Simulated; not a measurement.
**ESR parameters of Ba2LuRuO6**

What g values does Ba2LuRuO6 have, along which axes, and how far do they hang on the level of theory?

Main program and level: unnamed code; DFT, PBE+U, plane-wave PAW, PAW set soft_2, collinear spin, scalar-relativistic.

## 1. Set-up

The structure is cubic, space group Fm-3m (No. 225). The conventional cell has a = 8.272 Å, b = 8.272 Å, c = 8.272 Å, α = 90.00°, β = 90.00°, γ = 90.00°. Nearest to Lu lie 6 O at 2.18 Å. Nearest to Ba lie 12 O at 2.93 Å. Nearest to Ru lie 6 O at 1.96 Å. O has 1 Ru at 1.96 Å and 1 Lu at 2.18 Å and 4 Ba at 2.93 Å nearest. Farther neighbours and most contacts between anions are not listed.

The structure is an entry of the Crystallography Open Database.

The primitive cell that is run holds one Ru ion, whose images are parallel to it.

## 2. The main run

One collinear run gives the spin density, also at the nuclei; a second pass then couples the two spin channels by spin-orbit coupling for several directions of the moment, which gives orbital moments and direction energies. U = 3 eV on Ru is meant to offset the tendency of semilocal functionals to spread the spin.

Contents of input.yaml:

```yaml
crystal:
  lattice:
    - [0.0, 4.136, 4.136]
    - [4.136, 0.0, 4.136]
    - [4.136, 4.136, 0.0]
  atoms:
    - { symbol: Lu, position: [0.0, 0.0, 0.0] }
    - { symbol: Ba, position: [0.75, 0.75, 0.75] }
    - { symbol: Ba, position: [0.25, 0.25, 0.25] }
    - { symbol: Ru, position: [0.5, 0.5, 0.5], spin: 3.0 }
    - { symbol: O, position: [0.7369, 0.7369, 0.2631] }
    - { symbol: O, position: [0.2631, 0.2631, 0.7369] }
    - { symbol: O, position: [0.7369, 0.2631, 0.7369] }
    - { symbol: O, position: [0.2631, 0.7369, 0.7369] }
    - { symbol: O, position: [0.2631, 0.7369, 0.2631] }
    - { symbol: O, position: [0.7369, 0.2631, 0.2631] }
magnetization:
  spin_polarized: true
kpoints:
  mp_grid: { grid: [4, 4, 4] }
scf:
  lower_state_search: "off"
  occupations: { method: fermi_dirac, width: 0.01 }
hamiltonian:
  xc: pbe
  hubbard: [{ species: Ru, l: d, u_eff: 3 }]
output:
  efg:
    contact_densities: true
    quadrupole_moments_barn: { Lu: 3.49, Ba: 0.236, Ru: 0.079, O: -0.02558 }
  forces: true
  eigenstates:
    nscf_kmesh: { grid: [4, 4, 4] }
    top_band: c70
    magnetocrystalline_anisotropy:
      directions:
# [... lines on directions and stored grids left out ...]
```

Run with:

```bash
$ dft run input.yaml --threads 2 --pin off --max-ram 5120MiB --backend cpu --events-out ev --progress --plain --runs-dir out
```

Numbers of over 12 decimals in the logs are rounded to 6 here.

The program printed:

```text
[...]
Ru, Ba, Lu: output.efg is read without spin–orbit coupling, which moves field gradients at and beside such atoms by some per cent and up to a factor of two; PAW files take it under magnetization.noncollinear and magnetization.spin_orbit
Engine: dft, x86_64-unknown-linux-gnu
Pseudopotentials: kind: paw
Pseudopotential: Lu, paw, valence charge 25, recommended cutoff 420 eV (normal), Lu.paw
Pseudopotential: Ba, paw, valence charge 10, recommended cutoff 420 eV (normal), Ba.paw
Pseudopotential: Ru, paw, valence charge 16, recommended cutoff 420 eV (normal), Ru.paw
Pseudopotential: O, paw, valence charge 6, recommended cutoff 420 eV (normal), O.paw
Functional definition: PBE
  parameter kappa = 0.804
  parameter beta = 0.066725
  exchange = pbe_x(kappa = kappa, mu = beta*pi^2/3)
  correlation = pbe_c(beta = beta)
Crystal: 10 atoms, lattice volume = 141.505 Å³
Basis set: ecut = 420 eV, 2733 PW (Γ), exchange–correlation on 80×80×80 points (8 copies of the dense FFT grid, shifted against one another)
Bands: 60, of which v1, the nominal top of the filled ones, is band 49 counted from 1 (48 counted from 0)
Symmetry: 48 space group operations
Space group: Fm-3m (ITA 225), of the structure as read, at distance tolerance 5.2e-5 Å
Magnetic group: BNS 225.116 (UNI 1618), of the structure as read, at distance tolerance 5.2e-5 Å
k-points: 8 of 64
Non-local potential: Lu, projectors of the file, l = 0: 3, l = 1: 2, l = 2: 2, l = 3: 3
Non-local potential: Ba, projectors of the file, l = 0: 3, l = 1: 2, l = 2: 2, l = 3: 2
Non-local potential: Ru, projectors of the file, l = 0: 3, l = 1: 2, l = 2: 2, l = 3: 1
Non-local potential: O, projectors of the file, l = 0: 2, l = 1: 2, l = 2: 1
PAW form: soft (Blöchl's): semilocal exchange-correlation on the pseudo side does not see the compensation charge
PAW one-centre angular grid: Lu, 590 points (default); XC on 64 Gauss nodes
PAW one-centre angular grid: Ba, 194 points (default); XC on 64 Gauss nodes
PAW one-centre angular grid: Ru, 590 points (default); XC on 64 Gauss nodes
PAW one-centre angular grid: O, 110 points (default); XC on 64 Gauss nodes
Initial density: superposition of atomic densities (chi_scale 0.1, normalization cell, long waves kept (reshape's long-wave potential 0.01 eV rms))
Starting moments: Σ|m| = 3 μB on 1 of 10 sites
Initial wavefunctions: pseudopotential atomic-orbital guess
Functional: x = pbe(κ = 0.804, μ = 0.219515), c = pbe(β = 0.066725)
SCF iter   1: F=—  HF=-35936.116912 eV  |F-HF|=—  |Δ(HF+E_count)|=         —  Δρ=9.73e-2 (↑9.73e-2 ↓6.52e-2)  dr2=9.93e1  dr2_m=5.50e-1  M=1.816 μB ∫|m|=2.168 μB  β_m=0.30  ethr=3.10e-3  ⟨swp⟩=10.4  Hψ=5030  notcnv=0  defer=1
preconditioner: auto → Kerker (q_TF=auto, 2.562 Å⁻¹)  [metal: Δε(μ)=0.014 eV  Ē_g=12.562 eV  σ=0.010 eV  W_gap=0.32  n_scr=50 (ndim 8)  ℏωp=27.4 eV  f_vac=0.000  D(μ)=16.58/eV (n_scr^D=258)]
spin=Collinear: Kerker preconditioning applied to the charge; magnetization (m = ρ↑ − ρ↓) channel mixes plain (no charge-response kernel on spin).
SCF iter   2: F=—  HF=-35926.561521 eV  |F-HF|=—  |Δ(HF+E_count)|=    9.56e0  Δρ=4.32e-2 (↑4.32e-2 ↓3.88e-2)  dr2=2.44e1  dr2_m=2.49e-1  M=3.000 μB ∫|m|=3.243 μB  β_m=0.30  ethr=3.10e-3  ⟨swp⟩=5.1  Hψ=2364  notcnv=0  defer=65
preconditioner: auto → Resta (q_TF=auto, 2.562 Å⁻¹)  ε∞=6.2  [insulator: Δε(μ)=0.778 eV  Ē_g=12.005 eV  σ=0.010 eV  W_gap=1.00  n_scr=50 (ndim 8)  ℏωp=27.4 eV  f_vac=0.000  D(μ)=0.00/eV (n_scr^D=0)  ε∞_Penn≈6.2]
spin=Collinear: Resta preconditioning applied to the charge; magnetization (m = ρ↑ − ρ↓) channel mixes plain (no charge-response kernel on spin).
SCF iter   3: F=—  HF=-35922.362270 eV  |F-HF|=—  |Δ(HF+E_count)|=    4.20e0  Δρ=2.32e-2 (↑2.32e-2 ↓1.65e-2)  dr2=3.77e0  dr2_m=1.53e-1  M=3.000 μB ∫|m|=3.221 μB  β_m=0.30  ethr=3.10e-3  ⟨swp⟩=6.0  Hψ=2801  notcnv=0  defer=81
Mixer restart at iter 3: flushing history
spin-set hold released at iteration 3 (the charge has settled, or the pull on large starting moments outlasts its swing): the magnetisation degrees of freedom join the quasi-Newton model from the next iteration; the mixer history was flushed
SCF iter   4: F=—  HF=-35921.941460 eV  |F-HF|=—  |Δ(HF+E_count)|=   4.21e-1  Δρ=1.74e-2 (↑1.74e-2 ↓1.18e-2)  dr2=1.54e0  dr2_m=8.99e-2  M=3.000 μB ∫|m|=3.189 μB  β_m=0.59  ethr=3.10e-3  ⟨swp⟩=3.9  Hψ=1536  notcnv=0  defer=85
SCF iter   5: F=—  HF=-35921.828162 eV  |F-HF|=—  |Δ(HF+E_count)|=   1.13e-1  Δρ=6.30e-3 (↑6.30e-3 ↓6.02e-3)  dr2=9.40e-2  dr2_m=1.91e-2  M=3.000 μB ∫|m|=3.128 μB  β_m=0.61  ethr=1.59e-3  ⟨swp⟩=4.3  Hψ=2750  notcnv=0  defer=100
SCF iter   6: F=—  HF=-35921.856377 eV  |F-HF|=—  |Δ(HF+E_count)|=   2.82e-2  Δρ=3.69e-3 (↑3.09e-3 ↓3.69e-3)  dr2=2.71e-2  dr2_m=8.94e-3  M=3.000 μB ∫|m|=3.112 μB  β_m=0.51  ethr=9.69e-5  ⟨swp⟩=4.0  Hψ=2473  notcnv=0  defer=99
SCF iter   7: F=—  HF=-35921.826543 eV  |F-HF|=—  |Δ(HF+E_count)|=   2.98e-2  Δρ=2.55e-3 (↑1.62e-3 ↓2.55e-3)  dr2=8.02e-3  dr2_m=4.39e-3  M=3.000 μB ∫|m|=3.104 μB  β_m=0.75  ethr=2.80e-5  ⟨swp⟩=3.8  Hψ=2493  notcnv=0  defer=99
SCF iter   8: F=—  HF=-35921.826852 eV  |F-HF|=—  |Δ(HF+E_count)|=   3.09e-4  Δρ=1.17e-3 (↑1.17e-3 ↓5.03e-4)  dr2=3.20e-3  dr2_m=1.90e-4  M=3.000 μB ∫|m|=3.093 μB  β_m=0.65  ethr=8.26e-6  ⟨swp⟩=4.1  Hψ=2187  notcnv=0  defer=99
SCF iter   9: F=—  HF=-35921.826470 eV  |F-HF|=—  |Δ(HF+E_count)|=   3.83e-4  Δρ=3.49e-4 (↑2.16e-4 ↓3.49e-4)  dr2=1.35e-4  dr2_m=6.63e-5  M=3.000 μB ∫|m|=3.091 μB  β_m=0.80  ethr=3.30e-6  ⟨swp⟩=2.8  Hψ=1591  notcnv=0  defer=99
SCF iter  10: F=—  HF=-35921.826590 eV  |F-HF|=—  |Δ(HF+E_count)|=   1.20e-4  Δρ=1.17e-4 (↑5.90e-5 ↓1.17e-4)  dr2=1.98e-5  dr2_m=7.47e-6  M=3.000 μB ∫|m|=3.090 μB  β_m=0.89  ethr=1.40e-7  ⟨swp⟩=2.6  Hψ=1639  notcnv=0  defer=99
SCF iter  11: F=—  HF=-35921.826591 eV  |F-HF|=—  |Δ(HF+E_count)|=   1.54e-6  Δρ=2.05e-5 (↑1.37e-5 ↓2.05e-5)  dr2=1.26e-6  dr2_m=1.51e-7  M=3.000 μB ∫|m|=3.089 μB  β_m=0.94  ethr=2.04e-8  ⟨swp⟩=2.6  Hψ=1644  notcnv=0  defer=99
SCF iter  12: F=—  HF=-35921.826591 eV  |F-HF|=—  |Δ(HF+E_count)|=   1.76e-7  Δρ=4.10e-6 (↑4.10e-6 ↓3.42e-6)  dr2=1.11e-7  dr2_m=4.88e-9  M=3.000 μB ∫|m|=3.089 μB  β_m=0.97  ethr=1.30e-9  ⟨swp⟩=2.7  Hψ=1637  notcnv=0  defer=99
iter 13 met the thresholds in force, and the SCF goes on: an eigenvalue changes by 0.063 meV, over its tolerance of 0.059 meV (output.eigenvalues, Limitations)
SCF iter  13: F=-35921.826591 eV  HF=-35921.826591 eV  |F-HF|=1.06e-9  |Δ(HF+E_count)|=   1.03e-8  Δρ=9.76e-7 (↑8.94e-7 ↓9.76e-7)  dr2=6.33e-9  dr2_m=1.28e-10  M=3.000 μB ∫|m|=3.089 μB  β_m=0.99  ethr=1.03e-10  ⟨swp⟩=23.3  Hψ=10679  notcnv=0
SCF iter  14: F=-35921.826591 eV  HF=-35921.826591 eV  |F-HF|=4.37e-11  |Δ(HF+E_count)|=   2.99e-9  Δρ=3.21e-7 (↑3.21e-7 ↓3.07e-7)  dr2=4.70e-10  dr2_m=2.91e-12  M=3.000 μB ∫|m|=3.089 μB  ethr=6.52e-12  ⟨swp⟩=6.8  Hψ=6387  notcnv=0
SCF 1 converged in 14 iterations: F = -35921.826591 eV  dr2 = 4.70e-10
  greatest PAW one-centre occupation: 0.999 electrons in one spin orbital (limit 2), on the Ru atom at site 3 (counted from 0), in its partial waves of l = 0
NSCF: frozen V_eff on 8 k-points
Magnetocrystalline anisotropy: 0 of 8 k-points coupled
Magnetocrystalline anisotropy: 8 of 8 k-points coupled
WARN: output.eigenstates.magnetocrystalline_anisotropy: its error can be most of it. The directions' energies differ by 1.26e-6 eV, and taking the induced magnetisation to first order in the spin–orbit coupling leaves an estimated error of 8.64e-6 eV. Compare self-consistent runs with magnetization.spin_orbit
SCF converged after 14 iterations
an eigenvalue changed by more than its tolerance at an iteration that met the thresholds in force, so the SCF went on 1 time: the last check found none over its tolerance
Magnetization: 3.0000 μB (50.0000 up, 47.0000 down)
Absolute magnetization: 3.0976 μB (∫|ρ↑−ρ↓|, with the PAW one-centre terms)
Spin contamination: 0.0107 ħ² per cell (⟨S²⟩ above its minimum at these occupations)
Per-site moments (μB) at R_I (Å): [(0.012885, 0.89774982), (0.012747, 1.207223), (0.012747, 1.207223), (1.550403, 0.808350), (0.113110, 0.808350), (0.113110, 0.808350), (0.113110, 0.808350), (0.113110, 0.808350), (0.113110, 0.808350), (0.113110, 0.808350)]
Free energy (F): -35921.826591 eV
Harris-Foulkes:  -35921.826591 eV  (|F-HF|=4.37e-11)
Internal energy: -35921.826591 eV  (E = F + TS)
E sigma→0 (E₀):  -35921.826591 eV
Fermi energy:    11.687247 eV
[...]
--- Forces (eV/Å), atoms counted from 1 ---
  atom   1  Lu    -0.00000000     0.00000000    -0.00000000
  atom   2  Ba    -0.00000000     0.00000000     0.00000000
  atom   3  Ba    -0.00000000    -0.00000000     0.00000000
  atom   4  Ru     0.00000000     0.00000000     0.00000000
  atom   5  O      0.00000000     0.00000000     0.11729068
  atom   6  O      0.00000000    -0.00000000    -0.11729068
  atom   7  O     -0.00000000     0.11729068    -0.00000000
  atom   8  O      0.11729068     0.00000000    -0.00000000
  atom   9  O      0.00000000    -0.11729068    -0.00000000
  atom  10  O     -0.11729068     0.00000000     0.00000000
  max |Σ_I F_I| component: 9.69e-17 eV/Å
--- PAW observables at the nuclei: V_zz in 10²¹ V/m², potentials from the cell's mean, atoms counted from 1 ---
  atom   1  Lu V_zz =    +0.000000   η = 0.0000   by run symmetry: forbidden   C_q = +0.0000 MHz
            electrostatic potential = -13870.482108 V   contact ρ = 6964837.144008 e/Å³   contact ρ_s (e/Å³): all electrons -1.309707, valence -1.160222
  atom   2  Ba V_zz =    -0.000000   η = 0.0000   by run symmetry: forbidden   C_q = -0.0000 MHz
            electrostatic potential = -9628.004678 V   contact ρ = 2065456.746899 e/Å³   contact ρ_s (e/Å³): all electrons +0.926953, valence +0.896519
  atom   3  Ba V_zz =    -0.000000   η = 0.0000   by run symmetry: forbidden   C_q = -0.0000 MHz
            electrostatic potential = -9628.004678 V   contact ρ = 2065456.746899 e/Å³   contact ρ_s (e/Å³): all electrons +0.926953, valence +0.896519
  atom   4  Ru V_zz =    -0.000000   η = 0.0000   by run symmetry: forbidden   C_q = -0.0000 MHz
            electrostatic potential = -6792.072424 V   contact ρ = 719499.856388 e/Å³   contact ρ_s (e/Å³): all electrons -4.722469, valence +6.319760
[...]
atom   9  O  V_zz =    +5.717101   η = 0.0000   by run symmetry: allowed   C_q = -3.5362 MHz
            electrostatic potential = -628.795472 V   contact ρ = 2157.383011 e/Å³   contact ρ_s (e/Å³): all electrons +0.057708, valence +0.232998
  atom  10  O  V_zz =    +5.717101   η = 0.0000   by run symmetry: allowed   C_q = -3.5362 MHz
            electrostatic potential = -628.795472 V   contact ρ = 2157.383011 e/Å³   contact ρ_s (e/Å³): all electrons +0.057708, valence +0.232998
--- Band table (eV; the first three rows and the last of 16) ---
[...]
Occupation matrices written to <dir>
```

The job ended after 84 s (2 threads of Intel Xeon Platinum 8488C (Sapphire Rapids), shared host; peak memory 0.79 GiB).

The cell carries 3.00 μB, S = 3/2 on each ion. Ru (atom 4) has 6 O at 1.96 Å round it and 1.55 μB in its sphere.

From the anisotropy table, summed over the spheres:

```tsv
direction	energy (meV)	orbital moment (μB)	on atom 4 (μB)
[1 0 0]	0.0000	0.0075	-0.0185
[0 1 0]	0.0000	0.0075	-0.0185
[0 0 1]	0.0000	0.0075	-0.0185
[1 1 0]	0.0009	0.0074	-0.0187
[1 0 1]	0.0009	0.0074	-0.0187
[0 1 1]	0.0009	0.0074	-0.0187
[1 1 1]	0.0013	0.0074	-0.0188
```

With g(n) = 2.0023 + L(n)/S, L and S summed over the cell's ions (S = 3/2), fitted to a symmetric tensor and averaged over the point group, the principal values are:

g = 2.0073, isotropic.

The direction energies per ion, fitted to a tensor and divided by S(S − 1/2), give D = 0.

Contact couplings, A_iso = (4μ₀/3h) μB g_N μN ρ_s(0)/2S, with the ion's S:

```tsv
atom	nucleus	atoms with this value	A_iso (MHz)
4	⁹⁹Ru	1	47.7
1	¹⁷⁵Lu	1	-33.0
2	¹³⁷Ba	2	22.9
5	¹⁷O	6	-1.7
```

The ion's own value rests on core polarisation and comes out too small in this program at this level.

## 3. Cost against result

No level is known beforehand to be right for these quantities, so the functional, U, numerical settings and the datasets are varied. All functionals run on PAW datasets made for PBE. Left out: LDA, where the moment isn't a whole number.

Times are on 2 threads of Intel Xeon Platinum 8488C (Sapphire Rapids), shared host.

```tsv
run	mesh	time	moment (μB)	g₁	g₂	g₃	D (MHz)	A_iso ⁹⁹Ru (MHz)	A_iso ¹⁷⁵Lu (MHz)
PBE+U Ru 3 eV	4×4×4	84 s	3.00	2.0073	2.0073	2.0073	0	47.7	-33.0
PBE	4×4×4	80 s	3.00	1.9953	1.9953	1.9953	0	46.3	-30.8
r2SCAN	4×4×4	41 s	3.00	1.9998	1.9998	1.9998	0	64.5	-33.1
PBE+U Ru 3 eV, 50 % more empty bands	4×4×4	1.7 min	3.00	2.0072	2.0072	2.0072	0	47.7	-33.0
PBE+U Ru 3 eV, JTH datasets	4×4×4	97 s	3.00	2.0019	2.0019	2.0019	0	51.3	-33.7
```

## 4. A poor choice and what it does

One setting is now spoilt on purpose, to see whether the program objects and how far the results move.

Edit input.yaml of step 2 so:

```diff
@@ -9,3 +9,3 @@
     - { symbol: Ba, position: [0.25, 0.25, 0.25] }
-    - { symbol: Ru, position: [0.5, 0.5, 0.5], spin: 3.0 }
+    - { symbol: Ru, position: [0.5, 0.5, 0.5] }
     - { symbol: O, position: [0.7369, 0.7369, 0.2631] }
@@ -16,4 +16,2 @@
     - { symbol: O, position: [0.7369, 0.2631, 0.2631] }
-magnetization:
-  spin_polarized: true
 kpoints:
```

The program printed:

```text
Error: output.eigenstates.magnetocrystalline_anisotropy without magnetization.spin_polarized: true — the anisotropy couples the two spin channels of a collinear magnet, and this run has not two; drop magnetocrystalline_anisotropy, or run it on two channels (magnetization.spin_polarized: true, without noncollinear)
```

Run time: 0.04 s. Hardware: 2 threads; peak memory 0.042 GiB.

The program refused the input. The fault: without spin polarisation there is no moment, so no g shift or coupling. The fix: switch spin polarisation on, with start moments on the magnetic atoms.

## 5. Results

```json
{"spin": "S = 3/2 on Ru, 6 O at 1.96 Å", "g": "2.0073 (isotropic)", "D": "0", "A_iso on Ru, atom 4": "47.7 MHz (⁹⁹Ru)", "A_iso on Lu, atom 1": "-33.0 MHz (¹⁷⁵Lu)", "A_iso on Ba, atom 2": "22.9 MHz (¹³⁷Ba)", "A_iso on O, atom 5": "-1.7 MHz (¹⁷O), unsettled: -5.2 to -1.7 over the runs"}
```

**Reading.** As a paramagnet of local spins, Ba2LuRuO6 has S = 3/2 on each ion and g = 2.0073 (isotropic), with D = 0 by symmetry (PBE+U Ru 3 eV); the run puts the contact coupling on Ru at 48 MHz. The mean g shift is -0.007 at U = 0 eV and +0.005 at U = 3 eV. The run with 50 % more empty bands moves g by 0.0001. Over the levels the principal g values move by up to 0.0120. Other datasets (JTH, at their own cutoff of 1800 eV) move it by 0.0054. The ion's own sphere gives a mean shift of -0.012 against +0.005 for the cell: the other atoms add a large share of the orbital moment. Orbital moments are counted in the atomic spheres alone. The contact coupling of a d ion comes from core polarisation, which the runs underestimate, at times by more than half, by the functional and perhaps by the program's treatment of the core; the orbital part of the hyperfine coupling isn't included. Contact couplings are scalar-relativistic, without spin-orbit terms, which matters on the heavy nuclei. The parallel pattern is a device, not a claim about the crystal's order. In it the couplings also hold the fields sent by neighbouring ions, which cancel in part in other patterns, so they aren't those of a dilute ion.

[Logs are printed without paths, hosts, clocks, repeated set-up lines and the standing remarks that a program may print on its own settings, such as how far it seeks lower states.]

[Hosts, paths, dates, database ids (printed as entryN), source tags and the programs' standing remarks are cut or masked in the printed files.]

[A later check with an all-electron program, on Mn²⁺ in one crystal, gave about the same coupling, so for Mn the shortfall against experiment is probably not the program's treatment of the core; other ions were not checked so.]
